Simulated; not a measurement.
# Bands by layer and vacuum level of bilayer GaS, part 3 of 4

Aim: the bands that angle-resolved photoemission would see on bilayer GaS, and the vacuum level.

DFT, PBE, plane-wave PAW, default files, scalar-relativistic.

So far, gap on the k-mesh (eV): step 2 (the crystal that the slab is cut from) 1.58.

## 4. Layer-resolved bands, DOS and potential

The main run: bands along the zone's path, each state's share in the top and middle regions, the DOS and the planar potential.

File input.yaml:

```yaml
crystal:
  lattice:
    - [3.5911839776, 0.0, 0.0]
    - [-1.7955919888, 3.1100565543, 0.0]
    - [0.0, 0.0, 27.4]
  atoms:
    - { symbol: S, position: [0.3333333333, 0.6666666667, 0.7251300574] }
    - { symbol: Ga, position: [0.6666666667, 0.3333333333, 0.6852340725] }
    - { symbol: Ga, position: [0.6666666667, 0.3333333333, 0.595892485] }
    - { symbol: S, position: [0.3333333333, 0.6666666667, 0.5561323158] }
    - { symbol: S, position: [0.6666666667, 0.3333333333, 0.4438676842] }
    - { symbol: Ga, position: [0.3333333333, 0.6666666667, 0.404107515] }
    - { symbol: Ga, position: [0.3333333333, 0.6666666667, 0.3147659275] }
    - { symbol: S, position: [0.6666666667, 0.3333333333, 0.2748699426] }
kpoints:
  mp_grid: { grid: [12, 12, 1] }
scf:
  occupations: { method: fermi_dirac, width: 0.02 }
  n_extra_bands: 11
hamiltonian:
  xc: pbe
  pseudopotentials: { kind: paw }
output:
  forces: true
  write_potential: true
  volumetric_format: []
  efg: { contact_densities: true }
  dos:
    projected: true
    de: 0.05
    e_range: [-30, 12]
    method: { smearing: { sigma: 0.12, scheme: gaussian } }
  eigenstates:
    kpoints:
      - [0.33333333, 0.33333333, 0.0]
      - [0.31666667, 0.31666667, 0.0]
      - [0.3, 0.3, 0.0]
      - [0.28333333, 0.28333333, 0.0]
      - [0.26666667, 0.26666667, 0.0]
      - [0.25, 0.25, 0.0]
      # [... 40 more points ...]
      - [0.36666667, 0.26666667, 0.0]
      - [0.35, 0.3, 0.0]
    e_range: [-8.0, 6.0]
    unfold:
      supercell_matrix: [[1, 0, 0], [0, 1, 0], [0, 0, 1]]
      layers:
        axis: 3
        edges: [0.128884, 0.359437, 0.415432, 0.584568, 0.640562, 0.871115]
```

On the command line:

```bash
$ dft run input.yaml --threads 4 --pin off --max-ram 8192MiB --backend cpu --events-out ev --progress --plain --runs-dir out
```

Numbers of over 12 decimals in the logs are rounded to 6 here.

The program printed:

```text
[...]
Crystal: 8 atoms, lattice volume = 306.025 Å³
Basis set: ecut = 420 eV, 5863 PW (Γ), exchange–correlation on 50×50×384 points (8 copies of the dense FFT grid, shifted against one another)
Bands: 49, of which v1, the nominal top of the filled ones, is band 38 counted from 1 (37 counted from 0)
Symmetry: 12 space group operations
[...]
k-points: 19 of 144
[...]
SCF iter   1: F=—  HF=-18745.527069 eV  |F-HF|=—  |Δ(HF+E_count)|=         —  Δρ=1.43e-3  dr2=3.67e-2  ethr=1.77e-3  ⟨swp⟩=7.5  Hψ=3897  notcnv=0  defer=9
[...]
SCF iter   8: F=-18745.519854 eV  HF=-18745.519854 eV  |F-HF|=1.13e-8  |Δ(HF+E_count)|=   3.16e-7  Δρ=1.18e-6  dr2=3.68e-9  ethr=1.24e-10  ⟨swp⟩=10.5  Hψ=6698  notcnv=0
SCF 1 converged in 8 iterations: F = -18745.519854 eV  dr2 = 3.68e-9
[...]
NSCF: frozen V_eff on 48 k-points
[...]
SCF converged after 8 iterations
an eigenvalue changed by more than its tolerance at an iteration that met the thresholds in force, so the SCF went on 1 time: the last check found none over its tolerance
Free energy (F): -18745.519854 eV
[...]
Internal energy: -18745.519854 eV  (E = F + TS)
E sigma→0 (E₀):  -18745.519854 eV
Fermi energy:    1.803451 eV
[...]
--- Forces (eV/Å), atoms counted from 1 ---
  atom   1  S      0.00000000     0.00000000     0.07557374
  atom   2  Ga     0.00000000     0.00000000     0.07970622
  atom   3  Ga     0.00000000     0.00000000    -0.01693599
  atom   4  S      0.00000000    -0.00000000     0.03285320
  atom   5  S      0.00000000     0.00000000    -0.03285320
  atom   6  Ga     0.00000000     0.00000000     0.01693599
  atom   7  Ga    -0.00000000     0.00000000    -0.07970622
  atom   8  S      0.00000000     0.00000000    -0.07557374
  max |Σ_I F_I| component: 5.55e-17 eV/Å
[...]
atom   1  S  V_zz =    -5.561908   η = 0.0000   by run symmetry: allowed
            electrostatic potential = -1626.771757 V   contact ρ = 19769.426054 e/Å³
  atom   2  Ga V_zz =    -7.846008   η = 0.0000   by run symmetry: allowed
            electrostatic potential = -4123.332904 V   contact ρ = 187417.977745 e/Å³
  atom   3  Ga V_zz =    -7.835197   η = 0.0000   by run symmetry: allowed
            electrostatic potential = -4123.317045 V   contact ρ = 187418.051140 e/Å³
  atom   4  S  V_zz =    -5.569101   η = 0.0000   by run symmetry: allowed
            electrostatic potential = -1626.754340 V   contact ρ = 19769.542294 e/Å³
  atom   5  S  V_zz =    -5.569101   η = 0.0000   by run symmetry: allowed
            electrostatic potential = -1626.754340 V   contact ρ = 19769.542294 e/Å³
  atom   6  Ga V_zz =    -7.835197   η = 0.0000   by run symmetry: allowed
            electrostatic potential = -4123.317045 V   contact ρ = 187418.051140 e/Å³
  atom   7  Ga V_zz =    -7.846008   η = 0.0000   by run symmetry: allowed
            electrostatic potential = -4123.332904 V   contact ρ = 187417.977745 e/Å³
  atom   8  S  V_zz =    -5.561908   η = 0.0000   by run symmetry: allowed
            electrostatic potential = -1626.771757 V   contact ρ = 19769.426054 e/Å³
--- Band table (eV; the first three rows and the last of 19) ---
  k-point 0: bands = [... 34 lower, -0.2720, -0.2720, 0.0129, 0.7325, 2.9297, 3.3088, 4.0364, 4.1527, ... 7 higher]
  k-point 1: bands = [... 34 lower, -0.4107, -0.3682, 0.1616, 0.7609, 3.3492, 3.6478, 4.4167, 4.5296, ... 7 higher]
  k-point 2: bands = [... 34 lower, -0.6682, -0.6135, 0.2580, 0.7027, 3.9374, 4.0595, 4.2787, 4.4317, ... 7 higher]
  k-point 18: bands = [... 34 lower, -1.2243, -1.2243, -0.8289, -0.8289, 3.0195, 3.2928, 4.3171, 4.3171, ... 7 higher]
```

Elapsed: 9.3 s, on 4 threads of INTEL XEON PLATINUM 8581C at 2.10GHz (Emerald Rapids), shared host; peak memory 0.98 GiB.

Numbers from this step:

- free energy: -18745.5199 eV
- Fermi energy: 1.803 eV
- gap on the k-mesh: 2.070 eV
- share of occupied states in no projected shell: 0.0034 of the occupied states in the window
- ionisation potential, upper face: 5.945 eV
- upper vacuum level less the lowest empty level (Kohn–Sham affinity): 3.874 eV
- ionisation potential, lower face: 5.945 eV

A(k,E), total over k along the path and E. Zero: valence-band maximum.

Ten even steps from '0' (0.1 eV⁻¹) to '9' (9.5 eV⁻¹), each cell a mean:
```
111000111235654355542101145211
322212223332113200024544553333
000111112320001100000012100000
333334554112222243100000001233
001221000121112213432110123100
221000000002221000123444432222
000000000000000000000111000000
000000000000000000000000000000
000000000000000000000000000000
000000000111111100000000000000
000001222111111122210000000000
000221000126973100022100000000
332100003677478653100232233333
333211364430002423566555433333
321125523200000232123455642223
012454222001111012100011234100
123532212211111221222221123321
443000121000000012111000000244
100001200000000000210000000001
000021000000000000011000000000
222210121100000111101210011222
101222111222222211122112221111
```
Columns: k along the path (Å⁻¹) from 0 to 2.76; rows upwards: E (eV) from -6.66 to 5.39.

A(k,E), top over k along the path and E. Zero: valence-band maximum.

Ten even steps from '0' (0.02 eV⁻¹) to '9' (2.62 eV⁻¹), each cell a mean:
```
111000111235553345542100144111
222222222231112200024443443222
000111112320001100000012100000
222234453112222242100000001222
001221000121111213432100122100
221000000002221000123344432222
000000000000000000000011000000
000000000000000000000000000000
000000000000000000000000000000
000000000111111100000000000000
000001222111111122210000000000
000121000126973100012100000000
222100003576357553100122222222
432211353430002423565555433334
221125524200000142123444542222
001353221001110012100011123100
113422111211111221222211122321
432000121000000002100000000234
100001200000000000110000000001
000021000000000000011000000000
222200111100000111101210011222
000122111122222111122112221100
```
Columns: k along the path (Å⁻¹) from 0 to 2.76; rows upwards: E (eV) from -6.66 to 5.39.

A(k,E), middle over k along the path and E. Zero: valence-band maximum.

Ten even steps from '0' (0.02 eV⁻¹) to '9' (3.57 eV⁻¹), each cell a mean:
```
110000011122332233431000123111
111001112211011200013433442111
000111001220001100000012100000
222223343113232232100000001122
000110000121112212332100122100
110000000002221000012333321111
000000000000000000000011000000
000000000000000000000000000000
000000000000000000000000000000
000000000111111100000000000000
000001222111111112210000000000
000121000126973100012100000000
221100004689699763200121111222
222211365440003434676555433322
321014522300000231123455642123
012354122001110022100011134100
123542222211111222211111123321
443100121000000012111000000244
100001200000000000210000000001
000021000000000000022000000000
222200010000000000001210011222
000121000011111100011112221100
```
Columns: k along the path (Å⁻¹) from 0 to 2.76; rows upwards: E (eV) from -6.66 to 5.39.

Peaks of A(k,E) at the labelled points: for each region the eleven nearest the zero at most, each over 6 % of that point's highest, and the highest may be left out; weight and spread sum the levels within three half widths or 0.3 eV, so near peaks share levels. Peaks of the spectral function, the first 40 of 91 rows:

| point | weight on | E (eV) | A (1/eV) | weight near the peak | rms spread of levels (eV) |
| --- | --- | --- | --- | --- | --- |
| K | total | -4.46 | 5.283 | 2 | 0.057 |
| K | total | -4.08 | 5.346 | 2 | 0.055 |
| K | total | -2.58 | 6.645 | 2 | 0 |
| K | total | -1.98 | 6.941 | 2 | 0 |
| K | total | -1.6 | 6.826 | 2 | 0 |
| K | total | 2.26 | 3.637 | 2 | 0.137 |
| K | total | 2.52 | 3.652 | 2 | 0.137 |
| K | total | 3.56 | 6.473 | 2 | 0 |
| K | total | 4.68 | 6.607 | 2 | 0 |
| K | total | 5.14 | 3.594 | 1 | 0 |
| K | top | -4.42 | 1.292 | 0.786 | 0.173 |
| K | top | -4.1 | 1.554 | 0.559 | 0.054 |
| K | top | -2.58 | 1.363 | 0.402 | 0 |
| K | top | -1.98 | 2.165 | 0.641 | 0 |
| K | top | -1.6 | 1.601 | 0.459 | 0 |
| K | top | 2.26 | 0.829 | 0.494 | 0.136 |
| K | top | 2.52 | 0.971 | 0.494 | 0.136 |
| K | top | 3.56 | 1.605 | 0.496 | 0 |
| K | top | 4.68 | 1.663 | 0.503 | 0 |
| K | top | 5.14 | 0.935 | 0.262 | 0 |
| K | middle | -4.52 | 2.202 | 0.81 | 0.055 |
| K | middle | -4.02 | 1.954 | 0.702 | 0.053 |
| K | middle | -2.58 | 2.475 | 0.755 | 0 |
| K | middle | -1.98 | 1.693 | 0.476 | 0 |
| K | middle | -1.6 | 1.852 | 0.544 | 0 |
| K | middle | 2.26 | 0.743 | 0.36 | 0.135 |
| K | middle | 2.52 | 0.588 | 0.36 | 0.135 |
| K | middle | 3.56 | 1.786 | 0.555 | 0 |
| K | middle | 4.68 | 1.212 | 0.359 | 0 |
| K | middle | 5.14 | 1.014 | 0.292 | 0 |
| Γ | total | -6.26 | 3.69 | 2 | 0.118 |
| Γ | total | -3.94 | 3.318 | 1 | 0 |
| Γ | total | -3.34 | 3.337 | 1 | 0 |
| Γ | total | -1.08 | 19.15 | 8 | 0.068 |
| Γ | total | -0.78 | 5.318 | 5 | 0.122 |
| Γ | total | -0.04 | 3.471 | 1 | 0 |
| Γ | total | 2.16 | 3.476 | 1 | 0 |
| Γ | total | 2.54 | 3.545 | 1 | 0 |
| Γ | total | 3.32 | 4.91 | 2 | 0.058 |
| Γ | total | 5.04 | 11.92 | 4 | 0.031 |

The DOS has structure finer than the step of the table below, so its rows give means over 1 eV, whole bins alone (the curve runs from -16.6 to 5.62 eV). Peaks (eV: height): total -14.4: 84.9; S 3p -6.1: 2.64, -3.8: 4.35, -2.0: 7.68, -0.5: 2.49; Ga 4p -3.8: 1.99, 2.7: 2.46, 4.7: 4.15, 5.4: 6.08; S 3s -14.7: 2.65, -11.9: 5.40, -6.2: 0.806; Ga 4s -6.9: 2.51, -6.2: 2.82, -4.1: 0.453, 3.4: 2.92.

Table of DOS by E, zero at the valence-band maximum; means over each step; values in states/eV/cell:

| E (eV) | total | S 3p | Ga 4p | S 3s | Ga 4s | Ga 3d |
| --- | --- | --- | --- | --- | --- | --- |
| -16 | 0 | 0 | 0 | 0 | 0 | 0 |
| -15 | 11.1 | 0.0521 | 0.138 | 0.655 | 0.0419 | 10.2 |
| -14 | 29.2 | 0.0955 | 0.0765 | 0.258 | 0.0982 | 28.6 |
| -13 | 2.70 | 0.0520 | 0.471 | 1.45 | 0.367 | 0.351 |
| -12 | 5.05 | 0.0502 | 0.878 | 3.25 | 0.222 | 0.644 |
| -11 | 0.0267 | 7.3e-5 | 0.00411 | 0.0188 | 1.7e-4 | 0.00357 |
| -10 | 0 | 0 | 0 | 0 | 0 | 0 |
| -9 | 0 | 0 | 0 | 0 | 0 | 0 |
| -8 | 0 | 0 | 0 | 0 | 0 | 0 |
| -7 | 2.11 | 0.760 | 0.118 | 0.0894 | 1.11 | 0.0101 |
| -6 | 3.90 | 1.49 | 0.655 | 0.325 | 1.39 | 0.0170 |
| -5 | 1.01 | 0.529 | 0.0978 | 0.0951 | 0.271 | 0.00685 |
| -4 | 3.80 | 2.30 | 0.974 | 0.163 | 0.319 | 0.0192 |
| -3 | 5.55 | 3.90 | 1.28 | 0.119 | 0.171 | 0.0338 |
| -2 | 7.22 | 5.67 | 1.19 | 0.110 | 0.150 | 0.0479 |
| -1 | 3.49 | 2.23 | 0.898 | 0.0350 | 0.256 | 0.0186 |
| 0 | 0.924 | 0.649 | 0.175 | 0.00677 | 0.0678 | 0.00426 |
| 1 | 0 | 0 | 0 | 0 | 0 | 0 |
| 2 | 1.04 | 0.284 | 0.448 | 0.0865 | 0.129 | 0.00423 |
| 3 | 5.46 | 1.71 | 1.51 | 0.292 | 1.54 | 0.0132 |
| 4 | 2.31 | 0.528 | 0.811 | 0.127 | 0.589 | 0.00297 |
| 5 | 7.53 | 1.18 | 4.06 | 0.351 | 0.341 | 0.00981 |

Simulated valence spectra by photon energy, shown to 13 eV, since a deeper line would dwarf them at some energies; the 100 % can be that line's tail at the edge; this run's widths, added to any smearing of the DOS itself: Gaussian 0.2 eV, Lorentzian 0.1 eV plus 0.05 an eV of depth. Intensity against binding energy, zero at the valence-band maximum; values in % of the maximum within 13 eV:

| binding energy (eV) | 21.2 eV | 100 eV | 150 eV | 1486.7 eV | 8047.8 eV |
| --- | --- | --- | --- | --- | --- |
| -1 | 0.954 | 1.21 | 1.11 | 1.10 | 0.763 |
| 0 | 12.1 | 6.53 | 5.17 | 6.13 | 5.66 |
| 1 | 32.0 | 16.2 | 12.5 | 16.0 | 16.6 |
| 2 | 92.3 | 45.3 | 34.5 | 37.5 | 25.3 |
| 3 | 55.8 | 28.1 | 21.5 | 25.4 | 20.6 |
| 4 | 35.9 | 19.0 | 15.0 | 22.1 | 26.9 |
| 5 | 10.4 | 8.17 | 6.76 | 10.9 | 18.0 |
| 6 | 25.2 | 18.2 | 14.6 | 31.5 | 65.8 |
| 7 | 12.9 | 11.8 | 10.0 | 21.2 | 48.3 |
| 8 | 1.46 | 5.42 | 5.28 | 5.76 | 5.96 |
| 9 | 0.611 | 6.85 | 6.83 | 6.54 | 4.41 |
| 10 | 0.362 | 10.5 | 10.5 | 10.1 | 6.57 |
| 11 | - | 20.5 | 20.1 | 22.4 | 19.0 |
| 12 | - | 62.2 | 59.3 | 85.0 | 99.2 |

Maxima picked by a test of local sharpness, so broad peaks and shoulders can be missing; peaks within 0.45 eV of a curve's cut are left out. Valence peaks, by row:

| photon energy (eV) | binding energy (eV) | height (% of the maximum within 13 eV) | main shell | its share (%) |
| --- | --- | --- | --- | --- |
| 21.2 | 6.107 | 26.48 | S 3p | 87.44 |
| 21.2 | 3.607 | 51.07 | S 3p | 87.94 |
| 21.2 | 2.157 | 100 | S 3p | 94.5 |
| 21.2 | 0.5574 | 32.48 | S 3p | 91.14 |
| 100 | 14.36 | 841.6 | Ga 3d | 99.42 |
| 100 | 6.157 | 19.42 | S 3p | 56.1 |
| 100 | 2.207 | 50.21 | S 3p | 90.89 |
| 100 | 0.5574 | 16.45 | S 3p | 86.83 |
| 150 | 14.36 | 862.4 | Ga 3d | 99.57 |
| 150 | 6.157 | 15.64 | S 3p | 51.25 |
| 150 | 2.157 | 37.86 | S 3p | 88.31 |
| 150 | 0.5574 | 12.6 | S 3p | 83.05 |
| 1487 | 14.36 | 666.1 | Ga 3d | 98.03 |
| 1487 | 12.16 | 87.1 | S 3s | 49.98 |
| 1487 | 6.157 | 35.69 | Ga 4s | 46.21 |
| 1487 | 3.657 | 28.19 | S 3p | 49.85 |
| 1487 | 2.157 | 40.07 | S 3p | 72.24 |
| 1487 | 0.5574 | 15.62 | S 3p | 58.09 |
| 8048 | 14.41 | 139 | Ga 3d | 81.7 |
| 8048 | 12.06 | 100 | S 3s | 82.85 |
| 8048 | 6.207 | 76.88 | Ga 4s | 75.32 |
| 8048 | 3.707 | 30.62 | Ga 4s | 41.9 |
| 8048 | 2.207 | 26.88 | S 3p | 40.79 |
| 8048 | 1.457 | 24.07 | Ga 4s | 42.95 |
| 8048 | 0.6074 | 16.21 | Ga 4s | 54.8 |

From the valence-band maximum. The planar mean, electrostatic potential by z:

| z (Å) | planar mean, electrostatic potential (eV) |
| --- | --- |
| 0 | 5.94 |
| 1 | 5.94 |
| 2 | 5.94 |
| 3 | 5.94 |
| 4 | 5.94 |
| 5 | 5.93 |
| 6 | 5.58 |
| 7 | -1.47 |
| 8 | -7.80 |
| 9 | -3.36 |
| 10 | 2.21 |
| 11 | -4.78 |
| 12 | -7.05 |
| 13 | 2.71 |
| 14 | 4.88 |
| 15 | -4.82 |
| 16 | -6.27 |
| 17 | -0.894 |
| 18 | 0.150 |
| 19 | -5.69 |
| 20 | -5.48 |
| 21 | 4.69 |
| 22 | 5.89 |
| 23 | 5.94 |
| 24 | 5.94 |
| 25 | 5.94 |
| 26 | 5.94 |
| 27 | 5.94 |

Shapes are the site's partial DOS without matrix elements, which overweights lines from ligand s bands. The intensity by emission energy less the core level's binding energy, zero at the valence-band maximum; read off at these points; 7 of 10 lines; values in % of the unpolarised maximum:

| emission energy less the core level's binding energy (eV) | S K-beta | S K-beta, E along x | S K-beta, E along y | S K-beta, E along z | S L2,3 | Ga K-beta valence | Ga K-beta valence, E along x |
| --- | --- | --- | --- | --- | --- | --- | --- |
| -16.0 | 0.603 | 0.585 | 0.585 | 0.640 | 4.74 | 8.24 | 8.78 |
| -15.0 | 1.37 | 1.29 | 1.29 | 1.51 | 20.1 | 14.3 | 15.3 |
| -14.0 | 1.75 | 1.79 | 1.79 | 1.65 | 27.5 | 22.6 | 23.9 |
| -13.0 | 1.55 | 1.64 | 1.64 | 1.35 | 61.8 | 34.0 | 37.4 |
| -12.0 | 1.47 | 1.60 | 1.60 | 1.23 | 98.3 | 37.3 | 43.7 |
| -11.0 | 1.19 | 1.30 | 1.30 | 0.984 | 25.0 | 24.6 | 28.6 |
| -10.0 | 1.42 | 1.59 | 1.59 | 1.08 | 5.63 | 15.2 | 16.1 |
| -9.0 | 2.22 | 2.59 | 2.59 | 1.47 | 2.69 | 13.2 | 12.1 |
| -8.0 | 5.01 | 6.29 | 6.29 | 2.45 | 2.03 | 17.1 | 13.3 |
| -7.0 | 16.5 | 21.5 | 21.5 | 6.45 | 6.20 | 29.0 | 19.1 |
| -6.0 | 25.5 | 32.3 | 32.3 | 12.0 | 12.5 | 41.6 | 26.7 |
| -5.0 | 22.4 | 26.5 | 26.5 | 14.2 | 5.44 | 49.3 | 40.9 |
| -4.0 | 46.7 | 46.1 | 46.1 | 47.8 | 7.40 | 76.5 | 73.0 |
| -3.0 | 79.3 | 74.4 | 74.4 | 89.1 | 5.87 | 98.3 | 97.2 |
| -2.3 | 99.8 | 89.3 | 89.3 | 121 | 5.89 | 98.9 | 94.5 |
| -2.2 | 99.7 | 89.1 | 89.1 | 121 | 5.82 | 98.1 | 92.4 |
| -2.0 | 96.4 | 86.4 | 86.4 | 117 | 5.38 | 95.9 | 87.0 |
| -1.0 | 51.7 | 42.3 | 42.3 | 70.4 | 2.01 | 72.9 | 48.6 |
| 0.0 | 20.6 | 10.2 | 10.2 | 41.5 | 0.655 | 39.8 | 22.4 |
| 1.0 | 5.26 | 3.62 | 3.62 | 8.53 | 0.231 | 18.7 | 11.6 |

Window up to 5.6 eV. Shell moments, by row:

| element | shell | occupied states an atom | centre of occupied part (eV) | rms width of occupied part (eV) | centre up to the window's top (eV) | rms width up to the window's top (eV) |
| --- | --- | --- | --- | --- | --- | --- |
| S | 3s | 1.644 | -11.49 | 3.024 | -9.631 | 5.789 |
| S | 3p | 4.443 | -3.082 | 2.081 | -1.811 | 3.311 |
| Ga | 4s | 1.116 | -6.559 | 3.326 | -2.783 | 5.565 |
| Ga | 4p | 1.739 | -5.19 | 4.3 | -0.1381 | 5.698 |
| Ga | 3d | 9.987 | -14.28 | 0.8017 | -14.27 | 0.9498 |

The spectra weight each projected shell by its atomic cross section (Dirac–Hartree–Slater) and angular factor, for unpolarised light with the analyser at 60° from the beam. Broadening, on top of any smearing of the DOS itself: a Gaussian of 0.2 eV and a Lorentzian of 0.1 eV plus 0.05 times the binding energy (full widths), Fermi edge at 300 K. Each atom is damped by exp[−depth/(λ cos θ)], θ = 60° from the normal, λ from the universal curve. Curves are cut 10 eV under the photon energy, above any shell that the free atom's threshold puts out of reach, or at the lower edge of the window: 10.9 eV at 21.2 eV, 16.6 eV at 100 eV, 16.6 eV at 150 eV, 16.6 eV at 1486.7 eV and 16.6 eV at 8047.8 eV. Dipole terms alone, which is rough above 3 keV; no background, satellites or final-state effects.

How the area divides among the shells (%):

| shell | 21.2 eV | 100 eV | 150 eV | 1486.7 eV | 8047.8 eV |
| --- | --- | --- | --- | --- | --- |
| S 3s | 0.0 | 2.9 | 2.2 | 9.3 | 35.5 |
| S 3p | 91.3 | 8.4 | 6.2 | 6.2 | 4.9 |
| Ga 4s | 0.2 | 0.5 | 0.4 | 3.7 | 26.5 |
| Ga 4p | 8.5 | 0.2 | 0.2 | 2.1 | 4.6 |
| Ga 3d | 0.0 | 88.0 | 90.9 | 78.7 | 28.4 |

Cross sections used, in Mb an electron:

| shell | 21.2 eV | 100 eV | 150 eV | 1486.7 eV | 8047.8 eV |
| --- | --- | --- | --- | --- | --- |
| S 3s | - | 0.12 | 0.067 | 9.8e-4 | 1.5e-5 |
| S 3p | 1.1 | 0.13 | 0.071 | 2.5e-4 | 8.4e-7 |
| Ga 4s | 0.0091 | 0.038 | 0.022 | 5.8e-4 | 1.6e-5 |
| Ga 4p | 0.35 | 0.0097 | 0.0076 | 2.1e-4 | 1.9e-6 |
| Ga 3d | - | 0.81 | 0.57 | 0.0015 | 2.2e-6 |

Regions along c: top from 17.6 to 23.9 Å, middle from 11.4 to 16.0 Å.

States with weight above 0.08 nearest the zero at K of the zone, within the window kept, -6.9 to 5.4 eV (levels that the program groups as degenerate share a row):

| E (eV) | weight, total | weight, top | weight, middle |
| --- | --- | --- | --- |
| -4.53 | 1.00 | 0.15 | 0.51 |
| -4.42 | 1.00 | 0.29 | 0.30 |
| -4.12 | 1.00 | 0.34 | 0.26 |
| -4.01 | 1.00 | 0.21 | 0.45 |
| -2.57 | 2.00 | 0.40 | 0.76 |
| -1.99 | 2.00 | 0.64 | 0.48 |
| -1.59 | 2.00 | 0.46 | 0.54 |
| 2.26 | 1.00 | 0.22 | 0.21 |
| 2.53 | 1.00 | 0.27 | 0.15 |
| 3.56 | 2.00 | 0.50 | 0.56 |

States with weight above 0.08 nearest the zero at Γ of the zone, within the window kept, -6.9 to 5.4 eV (levels that the program groups as degenerate share a row):

| E (eV) | weight, total | weight, top | weight, middle |
| --- | --- | --- | --- |
| -3.34 | 1.00 | 0.25 | 0.29 |
| -1.21 | 2.00 | 0.13 | 1.51 |
| -1.13 | 2.00 | 0.56 | 0.76 |
| -1.07 | 2.00 | 0.87 | 0.24 |
| -1.03 | 2.00 | 0.44 | 0.98 |
| -0.75 | 1.00 | 0.25 | 0.29 |
| -0.03 | 1.00 | 0.26 | 0.32 |
| 2.17 | 1.00 | 0.27 | 0.33 |
| 2.55 | 1.00 | 0.23 | 0.36 |
| 3.28 | 1.00 | 0.23 | 0.42 |

States with weight above 0.08 nearest the zero at M of the zone, within the window kept, -6.9 to 5.4 eV (levels that the program groups as degenerate share a row):

| E (eV) | weight, total | weight, top | weight, middle |
| --- | --- | --- | --- |
| -2.42 | 1.00 | 0.29 | 0.32 |
| -2.29 | 1.00 | 0.32 | 0.28 |
| -2.27 | 1.00 | 0.38 | 0.20 |
| -2.19 | 1.00 | 0.21 | 0.49 |
| -2.05 | 1.00 | 0.16 | 0.47 |
| -1.68 | 1.00 | 0.29 | 0.18 |
| -1.40 | 1.00 | 0.25 | 0.25 |
| 2.07 | 1.00 | 0.23 | 0.24 |
| 2.23 | 1.00 | 0.15 | 0.48 |
| 2.37 | 1.00 | 0.37 | 0.10 |

The largest force component on a free atom is 0.080 eV/Å. The relaxation held a dispersion term that this run leaves out, so the two needn't agree; the term doesn't enter the levels.

[end of part 3 of 4]

[Logs are printed without paths, hosts, clocks, repeated set-up lines and the standing remarks that a program may print on its own settings, such as how far it seeks lower states.]

[Hosts, paths, dates, database ids (printed as entryN), source tags and the programs' standing remarks are cut or masked in the printed files.]

[Maps of the electrostatic potential energy from the program leave out the sawtooth potential of an applied field or a dipole correction, so their vacuum need not be flat; work functions include it.]
